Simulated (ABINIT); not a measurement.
**WS2 (Tungstenite): G0W0 with and without spin-orbit coupling**

Is the spin-orbit change of the gap of WS2 (Tungstenite) the same in DFT and in GW?

Program: ABINIT 10.8.3. Level of theory: PBE and many-body steps on it, plane waves. Results are calculated unless marked as measured.

Most raw output is cut from this account.

**1. Set-up**

Symmetry: P6_3/mmc, No. 194, hexagonal system. The conventional cell has a = 3.153 Å, b = 3.153 Å, c = 12.323 Å, α = 90.00°, β = 90.00°, γ = 120.00°. W has 6 S at 2.40 Å nearest. S has 3 W at 2.40 Å nearest. Farther neighbours and most contacts between anions are not listed.

The cell and positions come from the Crystallography Open Database and are kept as given unless a step says otherwise. Spin-orbit coupling is left out unless a step names it.

**2. Empty states on the mesh, 3×3×1 mesh, 133 bands**

This step: ABINIT 10.8.3; DFT, PBE, plane waves, norm-conserving pseudopotentials.

The sums over transitions need many empty states on a uniform mesh; this step solves for them.

run.abi

```
acell 3*1.0 Angstrom
rprim 
  3.153199999992 0.000000000002 0.000000000000
  -1.576599999998 2.730751303206 0.000000000000
  0.000000000000 0.000000000000 12.323000000000
ntypat 2
znucl 74 16
natom 6
typat 1 1 2 2 2 2
xred 
  0.333333333333 0.666666666667 0.250000000000
  0.666666666667 0.333333333333 0.750000000000
  0.333333333333 0.666666666667 0.622500000000
  0.666666666667 0.333333333333 0.122500000000
  0.333333333333 0.666666666667 0.877500000000
  0.666666666667 0.333333333333 0.377500000000
pp_dirpath "pseudos"
pseudos "W.upf, S.upf"
ecut 31
ngkpt 3 3 1
nshiftk 1
shiftk 0 0 0
kptopt 1
chksymbreak 0
iscf -2
irdden 1
istwfk *1
nband 133
nbdbuf 12
tolwfr 1e-09
nstep 60
prtvol 0
indata_prefix "in"
outdata_prefix "out"
tmpdata_prefix "tmp"
```

Run with:

```sh
$ OMP_NUM_THREADS=1 mpirun -n 8 abinit run.abi > log
```

It took 32 s on 8 MPI ranks of Arm Neoverse V1, shared host; peak memory 0.57 GiB; 4.2 min of CPU time.

This step gave:

- gap: 1.305 eV
- k of the valence top: 0, 0, 0
- k of the conduction bottom: 0.3333, 0.3333, 0
- least direct gap: 1.837 eV
- k points computed: 3
- lowest point of the top converged band, above the valence top: 42.61 eV

On this mesh the gap is 1.305 eV.

The density comes from a self-consistent run that is not shown.

**3. Screening, 3×3×1 mesh, 121 bands, screening to 119.7 eV**

The RPA dielectric matrix is built and inverted for each q.

This step: RPA screening on PBE, plane waves, norm-conserving pseudopotentials.

run.abi: that of step 2 with these lines changed.

```diff
@@ -24,10 +24,11 @@
 chksymbreak 0
-iscf -2
-irdden 1
 istwfk *1
-nband 133
-nbdbuf 12
-tolwfr 1e-09
-nstep 60
-prtvol 0
+occopt 1
+irdwfk 1
+optdriver 3
+nband 121
+ecuteps 4.4
+inclvkb 0
+awtr 1
+symchi 1
 indata_prefix "in"
```

The job ended after 7.7 s (8 MPI ranks; peak memory 1.2 GiB).

Numbers from this step:

```
ε∞ with local fields, on this mesh, along the program's q direction : 18.10
the same without local fields                                       : 20.39
plasma frequency                                                    : 25.99 eV
plane waves in the screening matrix                                 : 315
```

Local fields lower ε∞ by 11 %. On a Γ-centred mesh this coarse the value itself is usually too large, while a short band sum pulls it down.

**4. Scalar-relativistic**

The self-energy is evaluated for the states that the input lists, and the levels follow from it, in one-shot runs by the linearised quasiparticle equation.

This step: G0W0 on PBE, plane waves, norm-conserving pseudopotentials.

run.abi: that of step 3 with these lines changed.

```diff
@@ -27,8 +27,17 @@
 irdwfk 1
-optdriver 3
+optdriver 4
 nband 121
+gwcalctyp 0
+ecutsigx 31
+symsigma 1
+nkptgw 2
+kptgw 
+  0.0000000000 0.0000000000 0.0000000000
+  0.3333333333 0.3333333333 0.0000000000
+bdgw 
+  25 28
+  25 28
 ecuteps 4.4
-inclvkb 0
-awtr 1
-symchi 1
+irdscr 1
+ppmodel 1
 indata_prefix "in"
```

Wall time 6.5 s (8 MPI ranks); peak memory 1.1 GiB; 51 s of CPU time.

Numbers from this step:

```yaml
g0w0_gap_on_the_points_computed: 2.011 eV
starting_gap_on_the_mesh: 1.305 eV
k_of_the_valence_top: 0, 0, 0
k_of_the_conduction_bottom: 0.3333, 0.3333, 0
z_at_the_valence_top: 0.788
z_at_the_conduction_bottom: 0.79
least_direct_g0w0_gap_on_the_computed_points: 2.569 eV
```

The gap on the mesh goes from 1.31 eV to 2.01 eV, a correction of +0.71 eV.

**5. Empty states on the mesh, 3×3×1 mesh, 266 bands**

This step: DFT, PBE with spin-orbit coupling, plane waves, norm-conserving pseudopotentials.

run.abi: that of step 4 with these lines changed.

```diff
@@ -19,2 +19,3 @@
 ecut 31
+nspinor 2
 ngkpt 3 3 1
@@ -24,20 +25,10 @@
 chksymbreak 0
+iscf -2
+irdden 1
 istwfk *1
-occopt 1
-irdwfk 1
-optdriver 4
-nband 121
-gwcalctyp 0
-ecutsigx 31
-symsigma 1
-nkptgw 2
-kptgw 
-  0.0000000000 0.0000000000 0.0000000000
-  0.3333333333 0.3333333333 0.0000000000
-bdgw 
-  25 28
-  25 28
-ecuteps 4.4
-irdscr 1
-ppmodel 1
+nband 266
+nbdbuf 24
+tolwfr 1e-09
+nstep 60
+prtvol 0
 indata_prefix "in"
```

It took 4.6 min on 8 MPI ranks; peak memory 0.79 GiB.

This step gave:

| Quantity | Value |
| --- | --- |
| gap | 1.233 eV |
| k of the valence top | 0, 0, 0 |
| k of the conduction bottom | 0.3333, 0.3333, 0 |
| least direct gap | 1.649 eV |
| k points computed | 3 |
| lowest point of the top converged band, above the valence top | 42.55 eV |

On this mesh the gap is 1.233 eV.

The density comes from a self-consistent run that is not shown, made with spin-orbit coupling and fully relativistic files.

**6. Screening, 3×3×1 mesh, 242 bands, screening to 119.7 eV**

This step: RPA screening on PBE with spin-orbit coupling, plane waves, norm-conserving pseudopotentials.

run.abi: that of step 5 with these lines changed.

```diff
@@ -25,10 +25,11 @@
 chksymbreak 0
-iscf -2
-irdden 1
 istwfk *1
-nband 266
-nbdbuf 24
-tolwfr 1e-09
-nstep 60
-prtvol 0
+occopt 1
+irdwfk 1
+optdriver 3
+nband 242
+ecuteps 4.4
+inclvkb 0
+awtr 1
+symchi 1
 indata_prefix "in"
```

Run time: 38 s. Hardware: 8 MPI ranks; peak memory 2.9 GiB.

Numbers from this step:

- ε∞ with local fields, on this mesh, along the program's q direction: 18.98
- the same without local fields: 21.34
- plasma frequency: 25.99 eV
- plane waves in the screening matrix: 315

**7. With spin-orbit coupling**

This step: G0W0 on PBE with spin-orbit coupling, plane waves, norm-conserving pseudopotentials.

run.abi: that of step 6 with these lines changed.

```diff
@@ -28,8 +28,17 @@
 irdwfk 1
-optdriver 3
+optdriver 4
 nband 242
+gwcalctyp 0
+ecutsigx 31
+symsigma 0
+nkptgw 2
+kptgw 
+  0.0000000000 0.0000000000 0.0000000000
+  0.3333333333 0.3333333333 0.0000000000
+bdgw 
+  49 56
+  49 56
 ecuteps 4.4
-inclvkb 0
-awtr 1
-symchi 1
+irdscr 1
+ppmodel 1
 indata_prefix "in"
```

Run time: 54 s. Hardware: 8 MPI ranks; peak memory 2 GiB; 7.1 min of CPU time.

This step gave:

```
G0W0 gap on the points computed              : 1.921 eV
starting gap on the mesh                     : 1.233 eV
k of the valence top                         : 0, 0, 0
k of the conduction bottom                   : 0.3333, 0.3333, 0
Z at the valence top                         : 0.788
Z at the conduction bottom                   : 0.791
least direct G0W0 gap on the computed points : 2.395 eV
```

Against G0W0 in ABINIT (3×3×1 mesh, 121 bands, screening to 119.7 eV, Godby-Needs plasmon pole), the gap moves by −0.090 eV.

**8. Side by side**

Times are wall times on 8 MPI ranks of Arm Neoverse V1, shared host, good to a factor of about two. A run's time includes the screening step that it read.

| run | mesh | bands | screening cutoff (eV) | DFT gap (eV) | gap on the mesh (eV) | direct (eV) | ε∞ used | time |
| --- | --- | --- | --- | --- | --- | --- | --- | --- |
| scalar-relativistic | 3×3×1 | 121 | 119.7 | 1.305 | 2.011 | 2.569 | 18.10 | 14 s |
| with spin-orbit coupling | 3×3×1 | 242 | 119.7 | 1.233 | 1.921 | 2.395 | 18.98 | 91 s |

**9. Summary of results**

| Property | Result |
| --- | --- |
| scalar-relativistic | 2.011 eV |
| with spin-orbit coupling | 1.921 eV |
| known limits | not at the basis limit; screening head approximate; no spin-orbit coupling in some runs; coarse k mesh |

In words: With spin-orbit coupling: −0.090 eV against scalar-relativistic, −0.072 eV of it in the start. Bands and cutoff are finite, so the gap is not at the basis limit. The miss can reach some tenths of an eV and take either sign; the mesh is an error of its own. In the G0W0 runs levels were corrected at 2 k points alone, so a gap called «on the mesh» is the least over those, and an edge elsewhere would be missed. The 3×3×1 mesh is coarse for this cell, which bears on the long-range parts of exchange and screening. The long-wavelength limit of the screening leaves out the non-local commutator, which shifts ε∞.

[Paths, hosts, dates, memory and timing lines, banners, echoed tables and standing remarks are left out of the program output.]

[Logs are printed without paths, hosts, clocks, repeated set-up lines and the standing remarks that a program may print on its own settings, such as how far it seeks lower states.]

[Runs of the session that timed out or met a known fault of the program may be left out.]

[Hosts, paths, dates, database ids (printed as entryN), source tags and the programs' standing remarks are cut or masked in the printed files.]

[G0W0 gaps are taken among the corrected bands and points alone; a level outside them can change the order at an edge.]

[Where the unnamed code stands beside ABINIT at settings called matched, ABINIT's density can come from a denser mesh and the files from another edition; pairs whose starting gaps differed by over 0.03 eV were left out, so agreement reads better than it is.]
